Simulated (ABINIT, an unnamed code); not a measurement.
## AlHO2 (Pnnm): G0W0 on several meshes in ABINIT

Wanted: mesh dependence and cost of G0W0 for AlHO2 (Pnnm).

Calculated with ABINIT 10.8.3; LDA and many-body steps on it, plane waves.

### 1. The structure

It takes space group Pnnm (No. 58, orthorhombic). Conventional cell: a = 4.186 Å, b = 4.734 Å, c = 2.863 Å, α = 90.00°, β = 90.00°, γ = 90.00°. Nearest to Al lie 6 O at 1.93 to 1.96 Å. Nearest to H lie 2 O at 1.21 Å. Nearest to O lie 1 H at 1.21 Å and 3 Al at 1.93 to 1.96 Å. Farther neighbours and most contacts between anions are not listed.

The cell and positions are those that the Materials Project relaxed with its own functionals (PBE, PBE+U or r2SCAN), kept fixed.

### 2. Empty states on the mesh, 2×2×4 mesh, 116 bands

This step: ABINIT 10.8.3; DFT, LDA, plane waves, norm-conserving pseudopotentials.

The sums over transitions need many empty states on a uniform mesh; this step solves for them.

run.abi

```
acell 3*1.0 Angstrom
rprim 
  4.186247000000 0.000000000000 0.000000000000
  0.000000000000 4.734166000000 0.000000000000
  0.000000000000 0.000000000000 2.862746000000
ntypat 3
znucl 13 1 8
natom 8
typat 1 1 2 2 3 3 3 3
xred 
  0.500000000000 0.500000000000 0.500000000000
  0.000000000000 -0.000000000000 0.000000000000
  0.500000000000 -0.000000000000 0.500000000000
  0.000000000000 0.500000000000 0.000000000000
  0.739083000000 0.145168000000 0.500000000000
  0.260917000000 0.854832000000 0.500000000000
  0.760917000000 0.645168000000 0.000000000000
  0.239083000000 0.354832000000 0.000000000000
pp_dirpath "pseudos"
pseudos "Al.upf, H.upf, O.upf"
ecut 36
ngkpt 2 2 4
nshiftk 1
shiftk 0 0 0
kptopt 1
chksymbreak 0
irdden 1
istwfk *1
nband 116
prtvol 0
optdriver 6
gwr_task "HDIAGO"
paral_kgb 0
occopt 1
indata_prefix "in"
outdata_prefix "out"
tmpdata_prefix "tmp"
```

Run with:

```sh
OMP_NUM_THREADS=1 mpirun -n 4 abinit run.abi > log
```

Numbers of over 12 decimals in the logs are rounded to 6 here.

The program printed:

```text
.Version 10.8.3 of ABINIT. v10.8.2 released Aug 2026.

 Symmetries : space group Pn n m (# 58); Bravais oP (primitive ortho.)
[... echo of the input left out ...]
== DATASET  1 ==================================================================
-   mpi_nproc: 4, omp_nthreads: 1 (-1 if OMP is not activated)

--- !DatasetInfo
iteration_state: {dtset: 1, }
dimensions: {natom: 8, nkpt: 12, mband: 116, nsppol: 1, nspinor: 1, nspden: 1, mpw: 3976, }
cutoff_energies: {ecut:  36.0, pawecutdg:  -1.0, }
[...]
Direct band gap semiconductor
 Fundamental gap:     5.900 (eV)
   VBM:     4.444 (eV) at k: [ 0.0000E+00,  0.0000E+00,  0.0000E+00]
   CBM:    10.344 (eV) at k: [ 0.0000E+00,  0.0000E+00,  0.0000E+00]
 Direct gap:         5.900 (eV) at k: [ 0.0000E+00,  0.0000E+00,  0.0000E+00]

== END DATASET(S) ==============================================================
================================================================================

 -outvars: echo values of variables after computation  --------
           etotal      0.0000000000E+00
            nband         116
             nkpt          12
          spgroup          58
 [... the other variables as echoed above ...]

 Calculation completed.
```

The job ended after 2 min (4 MPI ranks of Arm Neoverse V2, shared host; peak memory 3.6 GiB; 7.8 min of CPU time).

This step gave:

```
gap                                                           : 5.900 eV
k of the valence top                                          : 0, 0, 0
k of the conduction bottom                                    : 0, 0, 0
least direct gap                                              : 5.900 eV
k points computed                                             : 12
lowest point of the top converged band, above the valence top : 69.2230 eV
```

On this mesh the gap is 5.900 eV.

The density comes from a self-consistent run that is not shown.

### 3. Screening, 2×2×4 mesh, 53 bands, screening to 114.3 eV

The RPA dielectric matrix is built and inverted for each q.

This step: RPA screening on LDA, plane waves, norm-conserving pseudopotentials.

Edit run.abi of step 2 so:

```diff
@@ -26,10 +26,11 @@
 chksymbreak 0
-irdden 1
 istwfk *1
-nband 116
-prtvol 0
-optdriver 6
-gwr_task "HDIAGO"
-paral_kgb 0
 occopt 1
+irdwfk 1
+optdriver 3
+nband 53
+ecuteps 4.2
+inclvkb 2
+awtr 1
+symchi 1
 indata_prefix "in"
```

The program printed:

```text
.Version 10.8.3 of ABINIT. v10.8.2 released Aug 2026.

 Symmetries : space group Pn n m (# 58); Bravais oP (primitive ortho.)
[... echo of the input left out ...]
== DATASET  1 ==================================================================
-   mpi_nproc: 4, omp_nthreads: 1 (-1 if OMP is not activated)

--- !DatasetInfo
iteration_state: {dtset: 1, }
dimensions: {natom: 8, nkpt: 12, mband: 53, nsppol: 1, nspinor: 1, nspden: 1, mpw: 3976, }
cutoff_energies: {ecut:  36.0, pawecutdg:  -1.0, }
electrons: {nelect:   3.20000000E+01, charge:   0.00000000E+00, occopt:   1.00000000E+00, tsmear:   1.00000000E-02, }

 SCREENING: Calculation of the susceptibility and dielectric matrices

 Based on a program developped by R.W. Godby, V. Olevano, G. Onida, and L. Reining.
 Incorporated in ABINIT by V. Olevano, G.-M. Rignanese, and M. Torrent.
.Using double precision arithmetic ; gwpc =  8

[... cell and pseudopotentials left out ...]
--------------------------------------------------------------------------------

 ==== K-mesh for the wavefunctions ====
 Number of points in the irreducible wedge :    12
[... list of points left out ...]
 Together with  8 symmetry operations and time-reversal symmetry
 yields    16 points in the full Brillouin Zone.

 ==== Q-mesh for the screening function ====
 Number of points in the irreducible wedge :    12
[... list of points left out ...]
 Together with  8 symmetry operations and time-reversal symmetry
 yields    16 points in the full Brillouin Zone.

 setmesh: FFT mesh size selected  =    30x   36x   20
          total number of points  =        21600

 vcoul_init : cutoff-mode = AUXILIARY_FUNCTION
 q-points for optical limit:   1
     1)      0.000010    0.000020    0.000030

- screening: taking advantage of time-reversal symmetry
- Maximum band index for partially occupied states nbvw = 16
- Remaining bands to be divided among processors   nbcw = 37
- Number of bands treated by each node ~9

 Number of electrons calculated from density =   32.0000; Expected =   32.0000
 average of density, n =  0.083580
 r_s =    1.4188
 omega_plasma =   27.8873 [eV]

 calculating chi0 at frequencies [eV] :
  1    0.000000E+00    0.000000E+00
  2    0.000000E+00    2.788732E+01

--------------------------------------------------------------------------------
  q-point number  1        q = ( 0.000000, 0.000000, 0.000000) [r.l.u.]
--------------------------------------------------------------------------------
[... chi0 elements left out ...]
 For q-point:  0.000010 0.000020 0.000030
  dielectric constant =   3.0618
  dielectric constant without local fields =   3.2675

  Average fulfillment of the sum rule on Im[epsilon] for q-point    1 :     39.00  [%]
[... wings left out ...]
  q-point number  2        q = ( 0.500000, 0.000000, 0.000000) [r.l.u.]
--------------------------------------------------------------------------------
[... chi0 elements left out ...]
  Average fulfillment of the sum rule on Im[epsilon] for q-point    2 :     51.30  [%]

 [... 10 further q-points ...]
```

The job ended after 13 s (4 MPI ranks; peak memory 0.91 GiB).

Numbers from this step:

```
ε∞ with local fields, on this mesh, along the program's q direction : 3.062
the same without local fields                                       : 3.268
plasma frequency                                                    : 27.89 eV
plane waves in the screening matrix                                 : 163
```

Local fields lower ε∞ by 6 %. On a Γ-centred mesh this coarse the value itself is usually too large, while a short band sum pulls it down.

### 4. 2×2×4

The self-energy is evaluated for the states that the input lists, and the levels follow from it, in one-shot runs by the linearised quasiparticle equation.

This step: G0W0 on LDA, plane waves, norm-conserving pseudopotentials.

Edit run.abi of step 3 so:

```diff
@@ -29,8 +29,15 @@
 irdwfk 1
-optdriver 3
+optdriver 4
 nband 53
+gwcalctyp 0
+ecutsigx 36
+symsigma 1
+nkptgw 1
+kptgw 
+  0.0000000000 0.0000000000 0.0000000000
+bdgw 
+  15 18
 ecuteps 4.2
-inclvkb 2
-awtr 1
-symchi 1
+irdscr 1
+ppmodel 1
 indata_prefix "in"
```

The program printed:

```text
.Version 10.8.3 of ABINIT. v10.8.2 released Aug 2026.

 Symmetries : space group Pn n m (# 58); Bravais oP (primitive ortho.)
[... echo of the input left out ...]
== DATASET  1 ==================================================================
-   mpi_nproc: 4, omp_nthreads: 1 (-1 if OMP is not activated)

--- !DatasetInfo
iteration_state: {dtset: 1, }
dimensions: {natom: 8, nkpt: 12, mband: 53, nsppol: 1, nspinor: 1, nspden: 1, mpw: 3976, }
cutoff_energies: {ecut:  36.0, pawecutdg:  -1.0, }
electrons: {nelect:   3.20000000E+01, charge:   0.00000000E+00, occopt:   1.00000000E+00, tsmear:   1.00000000E-02, }

 SIGMA: Calculation of the GW corrections

 Based on a program developped by R.W. Godby, V. Olevano, G. Onida, and L. Reining.
 Incorporated in ABINIT by V. Olevano, G.-M. Rignanese, and M. Torrent.
.Using double precision arithmetic ; gwpc =  8

[... cell and pseudopotentials left out ...]
--------------------------------------------------------------------------------

 ==== K-mesh for the wavefunctions ====
 Number of points in the irreducible wedge :    12
[... list of points left out ...]
 Together with  8 symmetry operations and time-reversal symmetry
 yields    16 points in the full Brillouin Zone.

 ==== Q-mesh for screening function ====
 Number of points in the irreducible wedge :    12
[... list of points left out ...]
 Together with  8 symmetry operations and time-reversal symmetry
 yields    16 points in the full Brillouin Zone.

 vcoul_init : cutoff-mode = AUXILIARY_FUNCTION
 q-points for optical limit:   1
     1)      0.000010    0.000020    0.000030
 setmesh: FFT mesh size selected  =    48x   54x   32
          total number of points  =        82944

 Number of electrons calculated from density =   32.0000; Expected =   32.0000
 average of density, n =  0.083580
 r_s =    1.4188
 omega_plasma =   27.8873 [eV]

 === KS Band Gaps ===
  >>>> For spin  1
   Minimum direct gap =   5.9000 [eV], located at k-point      :   0.0000  0.0000  0.0000
   Fundamental gap    =   5.9000 [eV], Top of valence bands at :   0.0000  0.0000  0.0000
                                       Bottom of conduction at :   0.0000  0.0000  0.0000
 SIGMA fundamental parameters:
 PLASMON POLE MODEL  1
 number of plane-waves for SigmaX                 3947
 number of plane-waves for SigmaC and W            163
 number of plane-waves for wavefunctions          3947
 number of bands                                    53
 number of independent spin polarizations            1
 number of spinorial components                      1
 number of k-points in IBZ                          12
 number of q-points in IBZ                          12
 number of symmetry operations                       8
 number of k-points in BZ                           16
 number of q-points in BZ                           16
 number of frequencies for dSigma/dE                 9
 frequency step for dSigma/dE [eV]                0.25
 number of omega for Sigma on real axis              0
 max omega for Sigma on real axis  [eV]           0.00
 zcut for avoiding poles [eV]                     0.10

 EPSILON^-1 parameters (SCR file):
 dimension of the eps^-1 matrix on file            163
 dimension of the eps^-1 matrix used               163
 number of plane-waves for wavefunctions          3947
 number of bands                                    53
 number of q-points in IBZ                          12
 number of frequencies                               2
 number of real frequencies                          1
 number of imag frequencies                          1

 matrix elements of self-energy operator (all in [eV])

 Perturbative Calculation

--- !SelfEnergy_ee
iteration_state: {dtset: 1, }
kpoint     : [   0.000,    0.000,    0.000, ]
spin       : 1
KS_gap     :    5.900
QP_gap     :    8.306
Delta_QP_KS:    2.406
data: !SigmaeeData |
     Band     E0 <VxcDFT>   SigX SigC(E0)      Z dSigC/dE  Sig(E)    E-E0       E
       15   4.397 -20.446 -25.821   4.590   0.818  -0.222 -21.088  -0.643   3.755
       16   4.444 -20.694 -25.955   4.513   0.819  -0.220 -21.307  -0.613   3.831
       17  10.344 -14.137  -8.926  -3.112   0.855  -0.170 -12.343   1.794  12.138
       18  13.181 -10.275  -4.623  -3.403   0.871  -0.148  -8.315   1.960  15.141

== END DATASET(S) ==============================================================
================================================================================

 -outvars: echo values of variables after computation  --------
           etotal      0.0000000000E+00
            nband          53
             nkpt          12
          spgroup          58
 [... the other variables as echoed above ...]

 Calculation completed.
```

Elapsed: 3.2 s, on 4 MPI ranks; peak memory 0.59 GiB; 12 s of CPU time.

This step gave:

- G0W0 gap on the points computed: 8.307 eV
- starting gap on the mesh: 5.900 eV
- k of the valence top: 0, 0, 0
- k of the conduction bottom: 0, 0, 0
- Z at the valence top: 0.819
- Z at the conduction bottom: 0.855
- least direct G0W0 gap on the computed points: 8.307 eV

The gap on the mesh goes from 5.90 eV to 8.31 eV, a correction of +2.41 eV.

### 5. Empty states on the mesh, 2×2×2 mesh, 57 bands

This step: DFT, LDA, plane waves, norm-conserving pseudopotentials.

Edit run.abi of step 4 so:

```diff
@@ -21,3 +21,3 @@
 ecut 36
-ngkpt 2 2 4
+ngkpt 2 2 2
 nshiftk 1
@@ -26,18 +26,10 @@
 chksymbreak 0
+iscf -2
+irdden 1
 istwfk *1
-occopt 1
-irdwfk 1
-optdriver 4
-nband 53
-gwcalctyp 0
-ecutsigx 36
-symsigma 1
-nkptgw 1
-kptgw 
-  0.0000000000 0.0000000000 0.0000000000
-bdgw 
-  15 18
-ecuteps 4.2
-irdscr 1
-ppmodel 1
+nband 57
+nbdbuf 4
+tolwfr 1e-09
+nstep 60
+prtvol 0
 indata_prefix "in"
```

The program printed:

```text
.Version 10.8.3 of ABINIT. v10.8.2 released Aug 2026.

 Symmetries : space group Pn n m (# 58); Bravais oP (primitive ortho.)
[... echo of the input left out ...]
== DATASET  1 ==================================================================
-   mpi_nproc: 4, omp_nthreads: 1 (-1 if OMP is not activated)

--- !DatasetInfo
iteration_state: {dtset: 1, }
dimensions: {natom: 8, nkpt: 8, mband: 57, nsppol: 1, nspinor: 1, nspden: 1, mpw: 3976, }
cutoff_energies: {ecut:  36.0, pawecutdg:  -1.0, }
[...]
1.13214    1.13409    1.20325    1.22769    1.28663    1.31245    1.37507    1.39102
   1.42364    1.45137    1.48635    1.59048    1.59859    1.60796    1.60924    1.63438
   1.64172
 prteigrs : prtvol=0 or 1, do not print more k-points.

== END DATASET(S) ==============================================================
================================================================================

 -outvars: echo values of variables after computation  --------
            nband          57
             nkpt           8
          spgroup          58
 [... the other variables as echoed above ...]

 Calculation completed.
```

Run time: 11 s. Hardware: 4 MPI ranks; peak memory 0.29 GiB.

This step gave:

```
gap                                                           : 5.900 eV
k of the valence top                                          : 0, 0, 0
k of the conduction bottom                                    : 0, 0, 0
least direct gap                                              : 5.900 eV
k points computed                                             : 8
lowest point of the top converged band, above the valence top : 36.80 eV
```

On this mesh the gap is 5.900 eV.

### 6. Screening, 2×2×2 mesh, 53 bands, screening to 114.3 eV

This step: RPA screening on LDA, plane waves, norm-conserving pseudopotentials.

Edit run.abi of step 5 so:

```diff
@@ -26,10 +26,11 @@
 chksymbreak 0
-iscf -2
-irdden 1
 istwfk *1
-nband 57
-nbdbuf 4
-tolwfr 1e-09
-nstep 60
-prtvol 0
+occopt 1
+irdwfk 1
+optdriver 3
+nband 53
+ecuteps 4.2
+inclvkb 2
+awtr 1
+symchi 1
 indata_prefix "in"
```

The program printed:

```text
.Version 10.8.3 of ABINIT. v10.8.2 released Aug 2026.

 Symmetries : space group Pn n m (# 58); Bravais oP (primitive ortho.)
[... echo of the input left out ...]
== DATASET  1 ==================================================================
-   mpi_nproc: 4, omp_nthreads: 1 (-1 if OMP is not activated)

--- !DatasetInfo
iteration_state: {dtset: 1, }
dimensions: {natom: 8, nkpt: 8, mband: 53, nsppol: 1, nspinor: 1, nspden: 1, mpw: 3976, }
cutoff_energies: {ecut:  36.0, pawecutdg:  -1.0, }
electrons: {nelect:   3.20000000E+01, charge:   0.00000000E+00, occopt:   1.00000000E+00, tsmear:   1.00000000E-02, }

 SCREENING: Calculation of the susceptibility and dielectric matrices

 Based on a program developped by R.W. Godby, V. Olevano, G. Onida, and L. Reining.
 Incorporated in ABINIT by V. Olevano, G.-M. Rignanese, and M. Torrent.
.Using double precision arithmetic ; gwpc =  8

[... cell and pseudopotentials left out ...]
--------------------------------------------------------------------------------

 ==== K-mesh for the wavefunctions ====
 Number of points in the irreducible wedge :     8
[... list of points left out ...]
 Together with  8 symmetry operations and time-reversal symmetry
 yields     8 points in the full Brillouin Zone.

 ==== Q-mesh for the screening function ====
 Number of points in the irreducible wedge :     8
[... list of points left out ...]
 Together with  8 symmetry operations and time-reversal symmetry
 yields     8 points in the full Brillouin Zone.

 setmesh: FFT mesh size selected  =    30x   36x   20
          total number of points  =        21600

 vcoul_init : cutoff-mode = AUXILIARY_FUNCTION
 q-points for optical limit:   1
     1)      0.000010    0.000020    0.000030

- screening: taking advantage of time-reversal symmetry
- Maximum band index for partially occupied states nbvw = 16
- Remaining bands to be divided among processors   nbcw = 37
- Number of bands treated by each node ~9

 Number of electrons calculated from density =   32.0000; Expected =   32.0000
 average of density, n =  0.083580
 r_s =    1.4188
 omega_plasma =   27.8873 [eV]

 calculating chi0 at frequencies [eV] :
  1    0.000000E+00    0.000000E+00
  2    0.000000E+00    2.788732E+01

--------------------------------------------------------------------------------
  q-point number  1        q = ( 0.000000, 0.000000, 0.000000) [r.l.u.]
--------------------------------------------------------------------------------
[... chi0 elements left out ...]
 For q-point:  0.000010 0.000020 0.000030
  dielectric constant =   3.6199
  dielectric constant without local fields =   3.8775

  Average fulfillment of the sum rule on Im[epsilon] for q-point    1 :     39.11  [%]
[... wings left out ...]
  q-point number  2        q = ( 0.500000, 0.000000, 0.000000) [r.l.u.]
--------------------------------------------------------------------------------
[... chi0 elements left out ...]
  Average fulfillment of the sum rule on Im[epsilon] for q-point    2 :     51.27  [%]

 [... 6 further q-points ...]
```

It took 8.4 s on 4 MPI ranks; peak memory 0.7 GiB.

This step gave:

```
ε∞ with local fields, on this mesh, along the program's q direction : 3.620
the same without local fields                                       : 3.877
plasma frequency                                                    : 27.89 eV
plane waves in the screening matrix                                 : 163
```

[end of part 1 of 2]

[Paths, hosts, dates, memory and timing lines, banners, echoed tables and standing remarks are left out of the program output.]

[Logs are printed without paths, hosts, clocks, repeated set-up lines and the standing remarks that a program may print on its own settings, such as how far it seeks lower states.]

[Runs of the session that timed out or met a known fault of the program may be left out.]

[Hosts, paths, dates, database ids (printed as entryN), source tags and the programs' standing remarks are cut or masked in the printed files.]

[G0W0 gaps are taken among the corrected bands and points alone; a level outside them can change the order at an edge.]

[Where the unnamed code stands beside ABINIT at settings called matched, ABINIT's density can come from a denser mesh and the files from another edition; pairs whose starting gaps differed by over 0.03 eV were left out, so agreement reads better than it is.]
